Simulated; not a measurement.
# Mn3PdN: which magnetic order is lowest

Aim: find out whether Mn3PdN carries moments, and which collinear order costs least.

Method: PBEsol; plane-wave spin-polarised DFT, collinear, PAW, self-consistent single point; PAW set soft_1.

### 1. Set-up

The structure is cubic, space group Pm-3m (No. 221). Conventional cell: a = 3.979 Å, b = 3.979 Å, c = 3.979 Å, α = 90.00°, β = 90.00°, γ = 90.00°. Nearest to Mn lie 2 N at 1.99 Å. Nearest to Pd lie 12 Mn at 2.81 Å. Nearest to N lie 6 Mn at 1.99 Å. Farther neighbours and most contacts between anions are not listed.

### 2. Start 1: ferro +++

The first start has every moment pointing the same way.

input.yaml reads:

```yaml
crystal:
  lattice:
    - [3.979, 0.0, 0.0]
    - [0.0, 3.979, 0.0]
    - [0.0, 0.0, 3.979]
  atoms:
    - { symbol: Mn, position: [0.0, 0.5, 0.5], spin: 3.5 }
    - { symbol: Mn, position: [0.5, 0.0, 0.5], spin: 3.5 }
    - { symbol: Mn, position: [0.5, 0.5, 0.0], spin: 3.5 }
    - { symbol: Pd, position: [0.0, 0.0, 0.0] }
    - { symbol: "N", position: [0.5, 0.5, 0.5] }
magnetization:
  spin_polarized: true
kpoints:
  mp_grid: { grid: [10, 10, 10] }
hamiltonian:
  xc: pbesol
  pseudopotentials: { kind: paw, paw: { folder: soft_1 }, xc_functional: pbe }
scf:
  occupations: { method: fermi_dirac, width: 0.1 }
  lower_state_search: "off"
checkpoint:
  write: ground.run
  compress: false
  write_wavefunctions: false
  write_every: 100000
```

The run is started by

```
> dft run input.yaml --threads 4 --pin off --max-ram 8192MiB --backend cpu --events-out ev --progress --plain --runs-dir out
```

Numbers of over 12 decimals in the logs are rounded to 6 here.

Output:

```text
Engine: dft, aarch64-unknown-linux-gnu
Pseudopotentials: kind: paw
Pseudopotential: Mn, paw, valence charge 15, recommended cutoff 420 eV (normal), soft_1/Mn.paw
Pseudopotential: Pd, paw, valence charge 18, recommended cutoff 420 eV (normal), soft_1/Pd.paw
Pseudopotential: N, paw, valence charge 5, recommended cutoff 420 eV (normal), soft_1/N.paw
Functional definition: PBEsol
  exchange = pbesol_x
  correlation = pbesol_c
Crystal: 5 atoms, lattice volume = 62.997 Å³
Basis set: ecut = 420 eV, 1237 PW (Γ)
Bands: 48, of which v1, the nominal top of the filled ones, is band 34 counted from 1 (33 counted from 0)
Symmetry: 48 space group operations
Space group: Pm-3m (ITA 221), of the structure as read, at distance tolerance 4.0e-5 Å
Magnetic group: BNS 221.92 (UNI 1594), of the structure as read, at distance tolerance 4.0e-5 Å
k-points: 56 of 1000
Non-local potential: Mn, projectors of the file, l = 0: 3, l = 1: 2, l = 2: 3, l = 3: 1
Non-local potential: Pd, projectors of the file, l = 0: 2, l = 1: 2, l = 2: 2, l = 3: 1
Non-local potential: N, projectors of the file, l = 0: 2, l = 1: 2, l = 2: 1
PAW form: soft (Blöchl's): semilocal exchange-correlation on the pseudo side does not see the compensation charge
PAW frozen core: Mn, regenerated for the run's functional, and the local potential with it (the file was generated under x = pbe(κ = 0.804, μ = 0.219515), c = pbe(β = 0.066725))
PAW frozen core: Pd, regenerated for the run's functional, and the local potential with it (the file was generated under x = pbe(κ = 0.804, μ = 0.219515), c = pbe(β = 0.066725))
PAW frozen core: N, regenerated for the run's functional, and the local potential with it (the file was generated under x = pbe(κ = 0.804, μ = 0.219515), c = pbe(β = 0.066725))
PAW one-centre angular grid: Mn, 590 points (default); XC on 64 Gauss nodes
PAW one-centre angular grid: Pd, 590 points (default); XC on 64 Gauss nodes
PAW one-centre angular grid: N, 110 points (default); XC on 64 Gauss nodes
Initial density: superposition of atomic densities (chi_scale 0.1, normalization cell, long waves kept (reshape's long-wave potential 0.01 eV rms))
Starting moments: Σ|m| = 10.5 μB on 3 of 5 sites
Initial wavefunctions: pseudopotential atomic-orbital guess
Functional: x = pbesol(κ = 0.804, μ = 0.123457), c = pbesol(β = 0.046)
SCF iter   1: F=—  HF=-18913.378670 eV  |F-HF|=—  |Δ(HF+E_count)|=         —  Δρ=4.00e-1 (↑2.60e-1 ↓4.00e-1)  dr2=4.14e2  dr2_m=9.86e0  M=3.982 μB ∫|m|=5.223 μB  β_m=0.30  ethr=3.10e-3  ⟨swp⟩=5.7  Hψ=17145  notcnv=0  defer=55
preconditioner: auto → Kerker (q_TF=auto, 2.763 Å⁻¹)  [metal: Δε(μ)=0.028 eV  Ē_g=8.635 eV  σ=0.100 eV  W_gap=0.07  n_scr=26 (ndim 8)  ℏωp=28.1 eV  f_vac=0.000  D(μ)=3.94/eV (n_scr^D=32)]
spin=Collinear: Kerker preconditioning applied to the charge; magnetization (m = ρ↑ − ρ↓) channel mixes plain (no charge-response kernel on spin).
SCF iter   2: F=—  HF=-18899.813186 eV  |F-HF|=—  |Δ(HF+E_count)|=    1.36e1  Δρ=1.93e-1 (↑1.93e-1 ↓9.59e-2)  dr2=4.45e1  dr2_m=1.95e0  M=8.072 μB ∫|m|=8.451 μB  β_m=0.30  ethr=3.10e-3  ⟨swp⟩=4.0  Hψ=15211  notcnv=0  defer=262
SCF iter   3: F=—  HF=-18893.197833 eV  |F-HF|=—  |Δ(HF+E_count)|=    6.62e0  Δρ=7.49e-2 (↑7.49e-2 ↓4.39e-2)  dr2=8.14e0  dr2_m=2.60e-1  M=9.134 μB ∫|m|=9.609 μB  β_m=0.30  ethr=3.10e-3  ⟨swp⟩=3.0  Hψ=12322  notcnv=0  defer=286
SCF iter   4: F=—  HF=-18892.260509 eV  |F-HF|=—  |Δ(HF+E_count)|=   9.37e-1  Δρ=2.14e-2 (↑2.14e-2 ↓1.48e-2)  dr2=2.57e-1  dr2_m=1.15e-1  M=9.583 μB ∫|m|=10.022 μB  β_m=0.30  ethr=3.10e-3  ⟨swp⟩=2.7  Hψ=10570  notcnv=0  defer=306
SCF iter   5: F=—  HF=-18892.331598 eV  |F-HF|=—  |Δ(HF+E_count)|=   7.11e-2  Δρ=1.45e-2 (↑1.08e-2 ↓1.45e-2)  dr2=5.31e-2  dr2_m=8.26e-2  M=9.705 μB ∫|m|=10.125 μB  β_m=0.30  ethr=3.78e-4  ⟨swp⟩=2.0  Hψ=10655  notcnv=0  defer=317
Mixer restart at iter 5: flushing history
spin-set hold released at iteration 5 (the charge has settled, or the pull on large starting moments outlasts its swing): the magnetisation degrees of freedom join the quasi-Newton model from the next iteration; the mixer history was flushed
SCF iter   6: F=—  HF=-18892.348822 eV  |F-HF|=—  |Δ(HF+E_count)|=   1.72e-2  Δρ=9.21e-3 (↑8.55e-3 ↓9.21e-3)  dr2=9.17e-3  dr2_m=4.20e-2  M=9.673 μB ∫|m|=10.122 μB  β_m=0.52  ethr=7.81e-5  ⟨swp⟩=2.0  Hψ=7149  notcnv=0  defer=314
SCF iter   7: F=—  HF=-18892.374521 eV  |F-HF|=—  |Δ(HF+E_count)|=   2.57e-2  Δρ=5.49e-3 (↑4.93e-3 ↓5.49e-3)  dr2=1.18e-2  dr2_m=1.25e-2  M=9.701 μB ∫|m|=10.173 μB  β_m=0.64  ethr=1.35e-5  ⟨swp⟩=2.2  Hψ=7512  notcnv=0  defer=314
SCF iter   8: F=—  HF=-18892.379783 eV  |F-HF|=—  |Δ(HF+E_count)|=   5.26e-3  Δρ=9.56e-4 (↑4.47e-4 ↓9.56e-4)  dr2=7.50e-4  dr2_m=1.54e-4  M=9.696 μB ∫|m|=10.196 μB  β_m=0.64  ethr=1.35e-5  ⟨swp⟩=2.1  Hψ=8479  notcnv=0  defer=314
SCF iter   9: F=—  HF=-18892.379790 eV  |F-HF|=—  |Δ(HF+E_count)|=   6.80e-6  Δρ=6.92e-4 (↑6.92e-4 ↓3.67e-4)  dr2=2.77e-4  dr2_m=8.93e-5  M=9.700 μB ∫|m|=10.203 μB  β_m=0.82  ethr=1.10e-6  ⟨swp⟩=2.1  Hψ=7426  notcnv=0  defer=314
SCF iter  10: F=—  HF=-18892.379807 eV  |F-HF|=—  |Δ(HF+E_count)|=   1.71e-5  Δρ=8.36e-5 (↑7.89e-5 ↓8.36e-5)  dr2=4.41e-6  dr2_m=3.13e-6  M=9.704 μB ∫|m|=10.209 μB  β_m=0.91  ethr=4.08e-7  ⟨swp⟩=2.2  Hψ=6532  notcnv=0  defer=314
SCF iter  11: F=—  HF=-18892.379815 eV  |F-HF|=—  |Δ(HF+E_count)|=   8.29e-6  Δρ=7.58e-5 (↑2.54e-5 ↓7.58e-5)  dr2=6.68e-6  dr2_m=7.51e-7  M=9.705 μB ∫|m|=10.210 μB  β_m=0.95  ethr=6.48e-9  ⟨swp⟩=2.0  Hψ=7175  notcnv=0  defer=314
SCF iter  12: F=—  HF=-18892.379815 eV  |F-HF|=—  |Δ(HF+E_count)|=   3.79e-7  Δρ=2.17e-5 (↑2.17e-5 ↓1.12e-5)  dr2=5.33e-7  dr2_m=2.66e-8  M=9.706 μB ∫|m|=10.211 μB  β_m=0.86  ethr=6.48e-9  ⟨swp⟩=2.0  Hψ=6798  notcnv=0  defer=314
SCF iter  13: F=—  HF=-18892.379815 eV  |F-HF|=—  |Δ(HF+E_count)|=   9.94e-8  Δρ=1.09e-5 (↑1.09e-5 ↓4.22e-6)  dr2=1.03e-7  dr2_m=1.02e-8  M=9.707 μB ∫|m|=10.212 μB  β_m=0.93  ethr=1.47e-10  ⟨swp⟩=2.9  Hψ=10166  notcnv=0
SCF iter  14: F=-18892.379815 eV  HF=-18892.379815 eV  |F-HF|=1.88e-8  |Δ(HF+E_count)|=   3.44e-9  Δρ=4.42e-6 (↑4.42e-6 ↓2.14e-6)  dr2=2.05e-8  dr2_m=1.10e-9  M=9.707 μB ∫|m|=10.212 μB  ethr=1.47e-10  ⟨swp⟩=2.0  Hψ=8069  notcnv=0
SCF 1 converged in 14 iterations: F = -18892.379815 eV  dr2 = 2.05e-8
  greatest PAW one-centre occupation: 1.001 electrons in one spin orbital (limit 2), on the Mn atom at site 2 (counted from 0), in its partial waves of l = 1
SCF converged after 14 iterations
Magnetization: 9.7067 μB (38.8533 up, 29.1467 down)
Absolute magnetization: 10.2123 μB (∫|ρ↑−ρ↓|, with the PAW one-centre terms)
Spin contamination: 0.1906 ħ² per cell (⟨S²⟩ above its minimum at these occupations)
Per-site moments (μB) at R_I (Å): [(2.764356, 0.820669), (2.764356, 0.820669), (2.764356, 0.820669), (0.378451, 1.160601), (-0.103845, 0.820669)]
Free energy (F): -18892.379815 eV
Harris-Foulkes:  -18892.379815 eV  (|F-HF|=1.88e-8)
Internal energy: -18892.245547 eV  (E = F + TS)
E sigma→0 (E₀):  -18892.312681 eV
Entropy (-TS):   -0.134268 eV (-26.854 meV/atom)
Fermi energy:    15.758341 eV
--- Per-component energies (eV) ---
  E_band       = -854.313847
  E_kinetic    = 1522.454814
  E_local      = -8385.616925  (includes V_loc(G=0)·N_el)
  E_nonlocal   = 1790.661010
  E_hartree    = 3187.815263
  E_xc         = -518.650052
  E_vxc        = -663.123708  (∫ρ·V_xc dr)
  E_paw        = -7762.748414  (= ΣΔE_a)
  E_vpaw       = -1494.308630  (= ΣTr[D̂ρ^β])
  E_aug_tail   = 0.001455  (compensation charges beyond the density's cutoff)
  E_ewald      = -8727.002273
  E_core_change = 0.839576  (= ΣΔE_core)
  E_smearing   = -0.134268  (= −TS)
  E_closure    = -0.000000  (closes the sum)
  Σ components = -18892.379815   (vs F -18892.379815, Δ=0.00e0)
```

Wall time 6.9 s (4 threads of Arm Neoverse V1, shared host); peak memory 0.49 GiB.

Site moment by atom:

| atom | site moment (μB) |
| --- | --- |
| Mn1 | 2.76 |
| Mn2 | 2.76 |
| Mn3 | 2.76 |
| Pd4 | 0.38 |
| N5 | -0.10 |

The run ends ferromagnetic, with moments up to 2.76 μB.

### 3. Order 2, typed as ferri ++−

Now an order with opposed moments, at the same cutoff and smearing.

Edit input.yaml of step 2 so:

```diff
@@ -8,3 +8,3 @@
     - { symbol: Mn, position: [0.5, 0.0, 0.5], spin: 3.5 }
-    - { symbol: Mn, position: [0.5, 0.5, 0.0], spin: 3.5 }
+    - { symbol: Mn, position: [0.5, 0.5, 0.0], spin: -3.5 }
     - { symbol: Pd, position: [0.0, 0.0, 0.0] }
@@ -26 +26,6 @@
   write_every: 100000
+output:
+  write_density: true
+  write_potential: true
+  elf: true
+  volumetric_format: npy
```

Output:

```text
[...]
Crystal: 5 atoms, lattice volume = 62.997 Å³
Basis set: ecut = 420 eV, 1237 PW (Γ)
Bands: 48, of which v1, the nominal top of the filled ones, is band 34 counted from 1 (33 counted from 0)
Symmetry: 16 space group operations
[...]
k-points: 126 of 1000
[...]
Starting moments: Σ|m| = 10.5 μB on 3 of 5 sites
[...]
SCF iter   1: F=—  HF=-18913.300727 eV  |F-HF|=—  |Δ(HF+E_count)|=         —  Δρ=3.62e-1 (↑3.17e-1 ↓3.62e-1)  dr2=4.23e2  dr2_m=9.66e0  M=1.311 μB ∫|m|=5.093 μB  β_m=0.30  ethr=3.10e-3  ⟨swp⟩=5.6  Hψ=38922  notcnv=0  defer=222
[...]
SCF iter  16: F=-18892.729010 eV  HF=-18892.729010 eV  |F-HF|=3.72e-8  |Δ(HF+E_count)|=   1.10e-8  Δρ=5.92e-6 (↑2.63e-6 ↓5.92e-6)  dr2=3.86e-8  dr2_m=1.67e-9  M=3.191 μB ∫|m|=10.191 μB  ethr=1.47e-10  ⟨swp⟩=7.7  Hψ=30891  notcnv=0
SCF 1 converged in 16 iterations: F = -18892.729010 eV  dr2 = 3.86e-8
[...]
SCF converged after 16 iterations
Magnetization: 3.1911 μB (35.5956 up, 32.4044 down)
Absolute magnetization: 10.1958 μB (∫|ρ↑−ρ↓|, with the PAW one-centre terms)
[...]
Per-site moments (μB) at R_I (Å): [(2.782141, 0.820669), (2.782141, 0.820669), (-2.860326, 0.820669), (0.105460, 1.160601), (-0.012154, 0.820669)]
Free energy (F): -18892.729010 eV
[...]
Internal energy: -18892.609903 eV  (E = F + TS)
E sigma→0 (E₀):  -18892.669456 eV
Entropy (-TS):   -0.119107 eV (-23.821 meV/atom)
Fermi energy:    16.041518 eV
[...]
--- Band table (eV; the first three rows and the last of 252) ---
  k-point 0 ↑: bands = [... 30 lower, 14.5456, 15.0414, 15.2477, 15.4918, 15.4918, 15.9743, 17.1635, 17.3624, ... 10 higher]
  k-point 1 ↑: bands = [... 30 lower, 14.5346, 14.9914, 15.2478, 15.3650, 15.3650, 15.9239, 17.1447, 17.4083, ... 10 higher]
  k-point 2 ↑: bands = [... 30 lower, 14.5525, 14.8471, 15.0456, 15.0456, 15.2480, 15.6764, 17.0950, 17.5330, ... 10 higher]
  k-point 125 ↓: bands = [... 30 lower, 15.5403, 15.8618, 15.9830, 16.0579, 16.7899, 16.7899, 17.6934, 17.8906, ... 10 higher]
```

Elapsed: 20 s, on 4 threads; peak memory 0.73 GiB.

Site moment by atom:

| atom | site moment (μB) |
| --- | --- |
| Mn1 | 2.78 |
| Mn2 | 2.78 |
| Mn3 | -2.86 |
| Pd4 | 0.11 |
| N5 | -0.01 |

The run ends ferrimagnetic, with moments up to 2.86 μB, 69.8 meV an atom below the first run in free energy.

Spin density in the ac plane at fractional y = 0.500, with atoms of Mn and N within 0.2 Å of it.

Ten even steps from '0' (-6.2 e/Å³) to '9' (6.1 e/Å³), each cell a mean:
```
55544421344555
55554444444555
55555444445555
55555555555555
55555555555555
76555555555557
97555445455568
86555555555557
65555555555556
55555555555555
55555545455555
55554444444555
55554432344555
55544310244555
```
Columns run along a (4.0 Å), rows up along c (4.0 Å). Atoms in or near the plane, at fractional coordinates: Mn at (0.00, 0.50), Mn at (0.50, 0.00), N at (0.50, 0.50).

Valence density in the ac plane at fractional y = 0.500, with atoms of Mn and N within 0.2 Å of it. It is the smooth field of the valence electrons, not physical close to the nuclei.

Ten even steps from '_' (0 e/Å³) to '@' (27 e/Å³), each cell a mean:
```
__________..++##==..________
____________..::..__________
____________________________
____________________________
..________________________..
++--__________..________..==
@@++..______......______::##
##==..______....________..++
::..______________________..
____________________________
____________________________
____________....____________
__________..==++--__________
__________::##@@++..________
```
Columns run along a (4.0 Å), rows up along c (4.0 Å). Atoms in or near the plane, at fractional coordinates: Mn at (0.00, 0.50), Mn at (0.50, 0.00), N at (0.50, 0.50).

ELF in the ac plane at fractional y = 0.500, with atoms of Mn and N within 0.2 Å of it. It is the smooth field of the valence electrons, not physical close to the nuclei.

Ten even steps from '_' (0.10) to '@' (0.78), each cell a mean:
```
::::::..::++%%@@##==....::::
::::::....--++++==::__..::::
__......____..::..__........
....__..::--==++==--::..__..
==--..__==%%@@@@@@##--__::==
%%##--..**@@##++%%@@==..==##
@@%%==..##@@--__++@@++..++@@
@@##--..**@@**--##@@==..==%%
**++....++@@@@@@@@%%--__::++
::..__..--++**##**==::__..::
____..........::..........__
....::..__::--==--..__..::..
::::::....++##%%##--....::::
::::..__::**@@@@%%++....::::
```
Columns run along a (4.0 Å), rows up along c (4.0 Å). Atoms in or near the plane, at fractional coordinates: Mn at (0.00, 0.50), Mn at (0.50, 0.00), N at (0.50, 0.50).

### 4. Run 3 (antiferro q=(0,0,1/2) +−−++−)

Wavevectors q are in fractions of the reciprocal vectors of the first cell as typed.

This order needs a doubled cell of 10 atoms.

input.yaml, the sections that differ from step 3:

```yaml
crystal:
  lattice:
    - [3.979, 0.0, 0.0]
    - [0.0, 3.979, 0.0]
    - [0.0, 0.0, 7.958]
  atoms:
    - { symbol: Mn, position: [0.0, 0.5, 0.25], spin: 3.5 }
    - { symbol: Mn, position: [0.0, 0.5, 0.75], spin: -3.5 }
    - { symbol: Mn, position: [0.5, 0.0, 0.25], spin: -3.5 }
    - { symbol: Mn, position: [0.5, 0.0, 0.75], spin: 3.5 }
    - { symbol: Mn, position: [0.5, 0.5, 0.0], spin: 3.5 }
    - { symbol: Mn, position: [0.5, 0.5, 0.5], spin: -3.5 }
    - { symbol: Pd, position: [0.0, 0.0, 0.0] }
    - { symbol: Pd, position: [0.0, 0.0, 0.5] }
    - { symbol: "N", position: [0.5, 0.5, 0.25] }
    - { symbol: "N", position: [0.5, 0.5, 0.75] }
kpoints:
  mp_grid: { grid: [10, 10, 5] }
# magnetization, hamiltonian, scf, checkpoint: as in step 3
# output: removed
```

Output:

```text
[...]
Crystal: 10 atoms, lattice volume = 125.995 Å³
Basis set: ecut = 420 eV, 2459 PW (Γ)
Bands: 95, of which v1, the nominal top of the filled ones, is band 68 counted from 1 (67 counted from 0)
Symmetry: 8 space group operations
[...]
k-points: 63 of 500 (time reversal used)
[...]
Starting moments: Σ|m| = 21 μB on 6 of 10 sites
[...]
Free energy (F): -37785.608185 eV
[...]
Internal energy: -37785.371070 eV  (E = F + TS)
E sigma→0 (E₀):  -37785.489627 eV
Entropy (-TS):   -0.237115 eV (-23.711 meV/atom)
Fermi energy:    16.085553 eV
[...]
[key lines of the parts left out:]
SCF converged after 15 iterations
Magnetization: 0.0000 μB (68.0000 up, 68.0000 down)
```

Wall time 34 s (4 threads); peak memory 1.1 GiB; 2.2 min of CPU time.

(Part 1 of 2 ends here.)

[Logs and program files are shortened in this print: banners, set-up blocks, solver, clock and traceback lines can be left out without a mark of their own.]

[Logs are printed without paths, hosts, clocks, repeated set-up lines and the standing remarks that a program may print on its own settings, such as how far it seeks lower states.]

[Hosts, paths, dates, database ids (printed as entryN), source tags and the programs' standing remarks are cut or masked in the printed files.]

[Where a cell is said to come from a database of computed structures, the database is the Materials Project.]
